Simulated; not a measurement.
# Ge_Al (−1) in a 128-atom cell of AlH3 (Fd-3m)

Aim: the structure, spin and electronic states of Ge_Al in AlH3 (Fd-3m) with charge −1. The model is a cell of 128 host atoms with 1 Al taken out and 1 Ge put in.

Calculated with an electronic-structure code; plane-wave PAW DFT, LDA; relaxation and single points of a defect supercell at fixed charge in a uniform background.

### 1. The structure

The cell holds 128 atoms: 31 Al, 96 H and 1 Ge. Cell: a = 12.656 Å, b = 12.656 Å, c = 12.656 Å, α = 60.0°, β = 60.0°, γ = 60.0°. It derives from AlH3 (space group Fd-3m). Nearest the centre at fractional (0.562, 0.312, 0.312): Ge65 at 0.00 Å, H74 at 1.71 Å, H16 at 1.71 Å, H71 at 1.71 Å, H13 at 1.71 Å, H69 at 1.71 Å, H11 at 1.71 Å, Al68 at 3.16 Å. The cell carries charge −1.

The host's dielectric constants go in as inputs: 3.71 for the electrons alone, 7.72 with the ions, computed on the host (DFPT, LDA).

The cell's shortest repeat is 12.7 Å.

### 2. Geometry, LDA

Random displacements of about 0.03 Å break the site symmetry at the start, so that the relaxation can reach a distorted minimum if there is one. Forces are taken at the zone centre alone. The cell holds 1 electron more than the neutral one, with a uniform background that keeps it neutral on the whole.

Contents of qm1.relax/input.yaml:

```yaml
crystal:
  lattice:
    - [0.0, 8.94912975, 8.94912975]
    - [8.94912975, 0.0, 8.94912975]
    - [8.94912975, 8.94912975, 0.0]
  atoms:
    - { symbol: Al, position: [0.0625, 0.3125, 0.3125] }
    - { symbol: Al, position: [0.3125, 0.0625, 0.3125] }
[... 1 atom line left out ...]
    - { symbol: Al, position: [0.3125, 0.3125, 0.3125] }
[... 1 atom line left out ...]
    - { symbol: H, position: [0.34873169, 0.34873169, 0.15126831] }
[... 1 atom line left out ...]
    - { symbol: H, position: [0.34873169, 0.15126831, 0.34873169] }
[... 1 atom line left out ...]
    - { symbol: H, position: [0.15126831, 0.34873169, 0.34873169] }
    - { symbol: H, position: [0.47373169, 0.47373169, 0.27626831] }
    - { symbol: H, position: [0.27626831, 0.27626831, 0.47373169] }
    - { symbol: H, position: [0.47373169, 0.27626831, 0.47373169] }
    - { symbol: H, position: [0.27626831, 0.47373169, 0.27626831] }
    - { symbol: H, position: [0.27626831, 0.47373169, 0.47373169] }
    - { symbol: H, position: [0.47373169, 0.27626831, 0.27626831] }
[... 2 atom lines left out ...]
    - { symbol: Al, position: [0.3125, 0.3125, 0.5625] }
[... 2 atom lines left out ...]
    - { symbol: H, position: [0.34873169, 0.34873169, 0.65126831] }
    - { symbol: H, position: [0.15126831, 0.34873169, 0.65126831] }
[... 1 atom line left out ...]
    - { symbol: H, position: [0.34873169, 0.15126831, 0.65126831] }
[... 3 atom lines left out ...]
    - { symbol: H, position: [0.47373169, 0.27626831, 0.97373169] }
[... 2 atom lines left out ...]
    - { symbol: H, position: [0.47373169, 0.27626831, 0.77626831] }
[... 1 atom line left out ...]
    - { symbol: Al, position: [0.3125, 0.5625, 0.3125] }
[... 2 atom lines left out ...]
    - { symbol: H, position: [0.15126831, 0.65126831, 0.34873169] }
[... 2 atom lines left out ...]
    - { symbol: H, position: [0.34873169, 0.65126831, 0.34873169] }
    - { symbol: H, position: [0.34873169, 0.65126831, 0.15126831] }
[... 1 atom line left out ...]
    - { symbol: H, position: [0.47373169, 0.97373169, 0.27626831] }
[... 15 atom lines left out ...]
    - { symbol: H, position: [0.47373169, 0.97373169, 0.77626831] }
[... 1 atom line left out ...]
    - { symbol: H, position: [0.47373169, 0.77626831, 0.97373169] }
[... 3 atom lines left out ...]
    - { symbol: Ge, position: [0.5625, 0.3125, 0.3125] }
    - { symbol: Al, position: [0.8125, 0.0625, 0.3125] }
    - { symbol: Al, position: [0.8125, 0.3125, 0.0625] }
    - { symbol: Al, position: [0.8125, 0.3125, 0.3125] }
    - { symbol: H, position: [0.65126831, 0.15126831, 0.34873169] }
    - { symbol: H, position: [0.84873169, 0.34873169, 0.15126831] }
    - { symbol: H, position: [0.65126831, 0.34873169, 0.15126831] }
    - { symbol: H, position: [0.84873169, 0.15126831, 0.34873169] }
    - { symbol: H, position: [0.84873169, 0.15126831, 0.15126831] }
    - { symbol: H, position: [0.65126831, 0.34873169, 0.34873169] }
[... 1 atom line left out ...]
    - { symbol: H, position: [0.77626831, 0.27626831, 0.47373169] }
[... 1 atom line left out ...]
    - { symbol: H, position: [0.77626831, 0.47373169, 0.27626831] }
[... 1 atom line left out ...]
    - { symbol: H, position: [0.97373169, 0.27626831, 0.27626831] }
[... 9 atom lines left out ...]
    - { symbol: H, position: [0.65126831, 0.34873169, 0.84873169] }
[... 1 atom line left out ...]
    - { symbol: H, position: [0.77626831, 0.27626831, 0.97373169] }
    - { symbol: H, position: [0.97373169, 0.27626831, 0.97373169] }
[... 1 atom line left out ...]
    - { symbol: H, position: [0.77626831, 0.47373169, 0.97373169] }
[... 5 atom lines left out ...]
    - { symbol: H, position: [0.65126831, 0.65126831, 0.34873169] }
[... 4 atom lines left out ...]
    - { symbol: H, position: [0.65126831, 0.84873169, 0.34873169] }
    - { symbol: H, position: [0.97373169, 0.97373169, 0.27626831] }
[... 2 atom lines left out ...]
    - { symbol: H, position: [0.77626831, 0.97373169, 0.27626831] }
    - { symbol: H, position: [0.77626831, 0.97373169, 0.47373169] }
[... 16 atom lines left out ...]
    - { symbol: H, position: [0.97373169, 0.77626831, 0.77626831] }
  host:
    repeats: [2, 2, 2]
    atoms:
      - { symbol: Al, position: [0.125, 0.625, 0.625] }
      - { symbol: Al, position: [0.625, 0.125, 0.625] }
      # ... 14 more atoms of the perfect host
total_charge: -1
basis:
  ecutwfc: 420
  xc_grid: 2
hamiltonian:
  xc: lda
kpoints:
  mp_grid: { grid: [1, 1, 1] }
scf:
  occupations: { method: fixed }
  max_iter: 60
output:
  forces: true
  charged_corrections:
    epsilon: 3.71
    static_epsilon: 7.72
    defect_position: [0.5625, 0.3125, 0.3125]
relax:
  f_tol: 0.02
  max_steps: 80
  random_displacement: { amplitude: 0.03, seed: 2020 }
checkpoint:
  write: "../qm1.relax.run"
  compress: false
  write_wavefunctions: true
  write_every: 100000
```

Launch:

```
> dft run input.yaml --threads 2 --pin off --max-ram 3768MiB --backend cpu --events-out ev --progress --plain --runs-dir out
```

Numbers of over 12 decimals in the logs are rounded to 6 here.

What it wrote:

```text
[... repeated set-up lines and file paths are left out, and long positions are rounded to six places ...]
Engine: dft, aarch64-unknown-linux-gnu
Pseudopotentials: kind: paw
Pseudopotential: Al, paw, valence charge 3, recommended cutoff 420 eV (normal), Al.paw
Pseudopotential: H, paw, valence charge 1, recommended cutoff 420 eV (normal), H.paw
Pseudopotential: Ge, paw, valence charge 14, recommended cutoff 420 eV (normal), Ge.paw
Functional definition: SPW92
  exchange = slater_x
  correlation = pw_c
Crystal: 128 atoms, lattice volume = 1433.417 Å³
Basis set: ecut = 420 eV, 27941 PW (Γ), exchange–correlation on 180×180×180 points (8 copies of the dense FFT grid, shifted against one another)
Bands: 230, of which v1, the nominal top of the filled ones, is band 102 counted from 1 (101 counted from 0)
Symmetry: 1 space group operations
k-points: 1
Non-local potential: Al, projectors of the file, l = 0: 2, l = 1: 2, l = 2: 1
Non-local potential: H, projectors of the file, l = 0: 2, l = 1: 1
Non-local potential: Ge, projectors of the file, l = 0: 2, l = 1: 2, l = 2: 3, l = 3: 1
PAW form: soft (Blöchl's): semilocal exchange-correlation on the pseudo side does not see the compensation charge
PAW frozen core: Al, regenerated for the run's functional, and the local potential with it (the file was generated under x = pbe(κ = 0.804, μ = 0.219515), c = pbe(β = 0.066725))
PAW frozen core: Ge, regenerated for the run's functional, and the local potential with it (the file was generated under x = pbe(κ = 0.804, μ = 0.219515), c = pbe(β = 0.066725))
PAW one-centre angular grid: Al, 110 points (default); XC on 64 Gauss nodes
PAW one-centre angular grid: H, 110 points (default); XC on 64 Gauss nodes
PAW one-centre angular grid: Ge, 590 points (default); XC on 64 Gauss nodes
Initial density: superposition of atomic densities (neutral atoms scaled as one to the charged cell's electrons: chi_scale 0, normalization atom), corrected by the library's trained network
Initial wavefunctions: pseudopotential atomic-orbital guess
Functional: x = slater, c = lda
SCF iter   1: F=—  HF=-21609.929498 eV  |F-HF|=—  |Δ(HF+E_count)|=         —  Δρ=1.36e-2  dr2=1.88e0  ethr=1.77e-3  ⟨swp⟩=4.0  Hψ=746  notcnv=0  defer=122
preconditioner: auto → Resta (q_TF=auto, 1.971 Å⁻¹)  ε∞=2.6  [insulator: Δε(μ)=0.954 eV  Ē_g=10.851 eV  n_scr=168 (ndim 8)  ℏωp=13.7 eV  f_vac=0.154  ε∞_Penn≈2.6  vacuum switching on, ρ_ref=8.5e-3 e/Å³]
SCF iter   2: F=—  HF=-21609.363595 eV  |F-HF|=—  |Δ(HF+E_count)|=   5.66e-1  Δρ=5.86e-3  dr2=3.66e-1  ethr=9.20e-4  ⟨swp⟩=1.0  Hψ=238  notcnv=0  defer=123
SCF iter   3: F=—  HF=-21609.251170 eV  |F-HF|=—  |Δ(HF+E_count)|=   1.12e-1  Δρ=4.92e-4  dr2=7.68e-3  ethr=1.79e-4  ⟨swp⟩=2.0  Hψ=190  notcnv=0  defer=126
SCF iter   4: F=—  HF=-21609.251704 eV  |F-HF|=—  |Δ(HF+E_count)|=   5.34e-4  Δρ=2.08e-4  dr2=1.32e-3  ethr=3.77e-6  ⟨swp⟩=2.0  Hψ=216  notcnv=0  defer=126
SCF iter   5: F=—  HF=-21609.251944 eV  |F-HF|=—  |Δ(HF+E_count)|=   2.40e-4  Δρ=4.84e-5  dr2=8.21e-5  ethr=6.47e-7  ⟨swp⟩=2.0  Hψ=214  notcnv=0  defer=126
SCF iter   6: F=—  HF=-21609.251959 eV  |F-HF|=—  |Δ(HF+E_count)|=   1.57e-5  Δρ=1.81e-5  dr2=1.45e-5  ethr=4.90e-9  ⟨swp⟩=6.0  Hψ=542  notcnv=0
SCF iter   7: F=-21609.251957 eV  HF=-21609.251958 eV  |F-HF|=4.37e-7  |Δ(HF+E_count)|=   1.55e-6  Δρ=4.56e-6  dr2=3.99e-7  ethr=4.90e-9  ⟨swp⟩=4.0  Hψ=535  notcnv=0
SCF 1 converged in 7 iterations: F = -21609.251957 eV  dr2 = 3.99e-7
  greatest PAW one-centre occupation: 0.999 electrons in one spin orbital (limit 2), on the Ge atom at site 64 (counted from 0), in its partial waves of l = 2
relax step   1: F+E_penalty+E_count = -21609.25195730 eV  Δ(F+E_penalty+E_count) = +0.000e0 eV  max|allowed force component| = 6.142e-1 eV/Å  Δτ_max = 0.0000 Å  (7 SCF iters, dr2 threshold 1.00e-5 eV, accepted)
[... the SCF cycles and remarks between the steps are left out from here to the last step ...]
relax step   2: F+E_penalty+E_count = -21609.78685002 eV  Δ(F+E_penalty+E_count) = -5.349e-1 eV  max|allowed force component| = 2.567e-1 eV/Å  Δτ_max = 0.1389 Å  (6 SCF iters, dr2 threshold 2.36e-5 eV, accepted)
relax step   3: F+E_penalty+E_count = -21609.78136587 eV  Δ(F+E_penalty+E_count) = +5.484e-3 eV  max|allowed force component| = 2.705e-1 eV/Å  Δτ_max = 0.1959 Å  (6 SCF iters, dr2 threshold 4.12e-6 eV, rejected (line search))
relax step   4: F+E_penalty+E_count = -21609.87149476 eV  Δ(F+E_penalty+E_count) = -8.464e-2 eV  max|allowed force component| = 3.190e-2 eV/Å  Δτ_max = 0.0684 Å  (7 SCF iters, accepted)
SCF iter   1: F=—  HF=-21609.873717 eV  |F-HF|=—  |Δ(HF+E_count)|=         —  Δρ=5.19e-4  dr2=2.92e-3  ethr=1.26e-5  ⟨swp⟩=4.0  Hψ=389  notcnv=0  defer=126
SCF iter   2: F=—  HF=-21609.873088 eV  |F-HF|=—  |Δ(HF+E_count)|=   6.29e-4  Δρ=2.55e-4  dr2=6.15e-4  ethr=1.43e-6  ⟨swp⟩=2.0  Hψ=239  notcnv=0  defer=119
SCF iter   3: F=—  HF=-21609.872941 eV  |F-HF|=—  |Δ(HF+E_count)|=   1.47e-4  Δρ=3.16e-5  dr2=1.66e-5  ethr=3.01e-7  ⟨swp⟩=3.0  Hψ=214  notcnv=0  defer=118
SCF iter   4: F=—  HF=-21609.873293 eV  |F-HF|=—  |Δ(HF+E_count)|=   3.52e-4  Δρ=6.54e-6  dr2=9.13e-7  ethr=8.16e-9  ⟨swp⟩=2.0  Hψ=214  notcnv=0  defer=118
SCF iter   5: F=—  HF=-21609.873293 eV  |F-HF|=—  |Δ(HF+E_count)|=   2.43e-7  Δρ=2.45e-6  dr2=1.48e-7  ethr=4.90e-11  ⟨swp⟩=5.0  Hψ=541  notcnv=0
SCF iter   6: F=-21609.873293 eV  HF=-21609.873293 eV  |F-HF|=1.31e-8  |Δ(HF+E_count)|=   4.14e-8  Δρ=7.57e-7  dr2=1.97e-8  ethr=4.90e-11  ⟨swp⟩=4.0  Hψ=535  notcnv=0
SCF 5 converged in 6 iterations: F = -21609.873293 eV  dr2 = 1.97e-8
relax step   5: F+E_penalty+E_count = -21609.87329325 eV  Δ(F+E_penalty+E_count) = -1.798e-3 eV  max|allowed force component| = 6.392e-3 eV/Å  Δτ_max = 0.0129 Å  (6 SCF iters, accepted)
NSCF: frozen V_eff on 1 k-points
the band table was solved once a step of the walk had ended and its energy, with any forces and stress, was formed, with the checks that follow a solve (1516 applications of the Hamiltonian). They found nothing against the state; [...]
SCF converged after 6 iterations
Free energy (F): -21609.873293 eV
Harris-Foulkes:  -21609.873293 eV  (|F-HF|=1.31e-8)
Internal energy: -21609.873293 eV  (E = F + TS)
E sigma→0 (E₀):  -21609.873293 eV
Fermi energy:    1.536593 eV
--- Per-component energies (eV) ---
  E_band       = -997.792055
  E_kinetic    = 2195.845224
  E_local      = -6945.495126  (includes V_loc(G=0)·N_el)
  E_nonlocal   = 881.433105
  E_hartree    = 2732.002335
  E_xc         = -2157.116972
  E_vxc        = -2099.863551  (∫ρ·V_xc dr)
  E_paw        = -15727.044512  (= ΣΔE_a)
  E_vpaw       = -493.595348  (= ΣTr[D̂ρ^β])
  E_aug_tail   = -0.119898  (compensation charges beyond the density's cutoff)
  E_ewald      = -2593.012989
  E_core_change = 3.635539  (= ΣΔE_core)
  E_smearing   = -0.000000  (= −TS)
  E_closure    = 0.000000  (closes the sum)
  E_deformation_potential = -7.684645  (in the stress; not in F)
  Σ components = -21609.873293   (vs F -21609.873293, Δ=0.00e0)
--- Forces (eV/Å), atoms counted from 1 ---
  atom   1  Al    -0.00026597     0.00014895     0.00032995
  atom   2  Al     0.00226177    -0.00065583     0.00221617
  [... 1 atom left out ...]
  atom   4  Al    -0.00240823    -0.00177345    -0.00206510
  [... 6 atoms left out ...]
  atom  11  H      0.00466871    -0.00365775    -0.00118867
  [... 1 atom left out ...]
  atom  13  H      0.00388230    -0.00231248    -0.00560055
  [... 2 atoms left out ...]
  atom  16  H      0.00268006    -0.00345714    -0.00545264
  [... 48 atoms left out ...]
  atom  65  Ge     0.00026518    -0.00091211     0.00010614
  [... 1 atom left out ...]
  atom  67  Al    -0.00013952    -0.00174099    -0.00008288
  atom  68  Al     0.00173231     0.00100099     0.00313929
  atom  69  H     -0.00562394     0.00639216     0.00108970
  [... 1 atom left out ...]
  atom  71  H     -0.00620340     0.00148718     0.00587725
  [... 2 atoms left out ...]
  atom  74  H      0.00021845     0.00589538     0.00369482
  [... 54 atoms left out ...]
  max |Σ_I F_I| component: 1.66e-5 eV/Å
--- Charged-cell corrections in eV (Makov–Payne, q = -1.000 e, ε = 7.720) ---
  F (periodic)     = -21609.873293  (uncorrected; the corrections below are reported, never added to it)
  E_corr1          = +0.238902  (monopole, q²α_M/2εL)
  F Makov-Payne    = -21609.634391  (F + E_corr1; no measured alignment; for a localised charge, not one spread in a band: unchecked)
  no potential alignment in this run, which stands beside a crystal: run the host's input off dft write-host-input, and read the two finished runs by dft place-levels (neither reads a slab, a wire or a sheet, whose cell leaves a vacuum)
--- Band table (eV) ---
  k-point 0: bands = ["-22.9779", "-22.9779", "-22.9487", "-22.9275", [... 222 left out ...] "10.6130", "10.6206", "10.6208", "10.6572"]
--- Relaxed structure (5 steps of the walk, 4 accepted, 0 SCFs on fresh bases) ---
  F+E_penalty+E_count = -21609.87329325 eV   max|allowed force component| = 6.392e-3 eV/Å
  atoms:
    - { symbol: Al, position: [0.062581, 0.312358, 0.312631] }
    - { symbol: Al, position: [0.311386, 0.063269, 0.313154] }
    [... 1 atom left out ...]
    - { symbol: Al, position: [0.304224, 0.315902, 0.316168] }
    [... 6 atoms left out ...]
    - { symbol: H, position: [0.463035, 0.480163, 0.278267] }
    [... 1 atom left out ...]
    - { symbol: H, position: [0.463202, 0.278419, 0.480261] }
    [... 2 atoms left out ...]
    - { symbol: H, position: [0.463207, 0.278280, 0.278297] }
    [... 48 atoms left out ...]
    - { symbol: Ge, position: [0.562566, 0.312475, 0.312496] }
    [... 1 atom left out ...]
    - { symbol: Al, position: [0.821007, 0.308718, 0.061291] }
    - { symbol: Al, position: [0.821034, 0.308794, 0.308918] }
    - { symbol: H, position: [0.661978, 0.144823, 0.346719] }
    [... 1 atom left out ...]
    - { symbol: H, position: [0.661999, 0.346478, 0.144818] }
    [... 2 atoms left out ...]
    - { symbol: H, position: [0.662074, 0.346658, 0.346448] }
    [... 54 atoms left out ...]
```

Run time: 60 s. Hardware: 2 threads of Arm Neoverse V2, shared host; peak memory 1.3 GiB; 1.9 min of CPU time.

Step by step:

```csv
step,energy less that of the first step (eV),largest force component (eV/Å)
1,0.0000,0.6142
2,-0.5349,0.2567
3,-0.5294,0.2705
4,-0.6195,0.0319
5,-0.6213,0.0064
```

Relaxation step 3 was tried and not accepted.

The atoms that moved most (Å, from the sites as typed, ahead of the random displacement):

```csv
atom,dx,dy,dz,length
H14,0.108,-0.092,-0.109,0.180
H72,-0.108,0.092,0.109,0.179
H70,-0.109,0.108,0.092,0.178
H15,0.092,-0.108,-0.108,0.178
H73,-0.092,0.108,0.107,0.178
H12,0.107,-0.106,-0.091,0.176
H11,0.076,-0.079,-0.037,0.116
H74,-0.039,0.075,0.079,0.115
```

The largest force component ends at 0.0064 eV/Å, within the tolerance of 0.02 eV/Å. The energy fell by 0.62 eV, counted from the randomly displaced start.

Neighbours of Ge65 at the end:

```csv
atom,distance (Å)
H69,1.797
H74,1.797
H71,1.797
H11,1.798
H16,1.798
H13,1.798
Al4,3.225
Al67,3.226
Al19,3.226
Al34,3.226
Al68,3.226
Al66,3.226
```

(Continued in part 2 of 2.)

[Logs are printed without paths, hosts, clocks, repeated set-up lines and the standing remarks that a program may print on its own settings, such as how far it seeks lower states.]

[Hosts, paths, dates, database ids (printed as entryN), source tags and the programs' standing remarks are cut or masked in the printed files.]

[A defect's name tells the site on which it was built; relaxed atoms can leave that site.]

[For some hosts the program warned that the k-mesh of the response run may be too coarse for force constants and the static dielectric constant; such warnings are not shown here.]
